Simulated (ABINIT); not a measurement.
An input for ABINIT 10.8.3 (MgF2 (Sellaite)):

```
acell 3*1.0 Angstrom
rprim 
  4.625000000000 0.000000000000 0.000000000000
  0.000000000000 4.625000000000 0.000000000000
  0.000000000000 0.000000000000 3.052000000000
ntypat 2
znucl 12 9
natom 6
typat 1 1 2 2 2 2
xred 
  0.000000000000 0.000000000000 0.000000000000
  0.500000000000 0.500000000000 0.500000000000
  0.303000000000 0.303000000000 0.000000000000
  0.197000000000 0.803000000000 0.500000000000
  0.697000000000 0.697000000000 0.000000000000
  0.803000000000 0.197000000000 0.500000000000
pp_dirpath "pseudos"
pseudos "Mg.upf, F.upf"
ecut 38
ngkpt 2 2 4
nshiftk 1
shiftk 0 0 0
kptopt 1
chksymbreak 0
istwfk *1
occopt 1
irdwfk 1
optdriver 4
nband 67
gwcalctyp 10
ecutsigx 38
symsigma 1
nkptgw 9
kptgw 
  0.0000000000 0.0000000000 0.0000000000
  0.5000000000 0.0000000000 0.0000000000
  0.5000000000 0.5000000000 0.0000000000
  0.0000000000 0.0000000000 0.2500000000
  0.5000000000 0.0000000000 0.2500000000
  0.5000000000 0.5000000000 0.2500000000
  0.0000000000 0.0000000000 0.5000000000
  0.5000000000 0.0000000000 0.5000000000
  0.5000000000 0.5000000000 0.5000000000
bdgw 
  13 30
  13 30
  13 30
  13 30
  13 30
  13 30
  13 30
  13 30
  13 30
ecuteps 3.9
irdscr 1
ppmodel 1
indata_prefix "in"
outdata_prefix "out"
tmpdata_prefix "tmp"
```

```sh
OMP_NUM_THREADS=1 mpirun -n 8 abinit run.abi > log
```

Q: Estimate wall time and host memory on 8 MPI ranks of Arm Neoverse V1, shared host.

It took 36 s; on shared hardware allow 18 s to 72 s. Peak host memory was 3 GiB.

[Paths, hosts, dates, memory and timing lines, banners, echoed tables and standing remarks are left out of the program output.]

[Logs are printed without paths, hosts, clocks, repeated set-up lines and the standing remarks that a program may print on its own settings, such as how far it seeks lower states.]

[Runs of the session that timed out or met a known fault of the program may be left out.]

[Hosts, paths, dates, database ids (printed as entryN), source tags and the programs' standing remarks are cut or masked in the printed files.]

[G0W0 gaps are taken among the corrected bands and points alone; a level outside them can change the order at an edge.]

[Where the unnamed code stands beside ABINIT at settings called matched, ABINIT's density can come from a denser mesh and the files from another edition; pairs whose starting gaps differed by over 0.03 eV were left out, so agreement reads better than it is.]
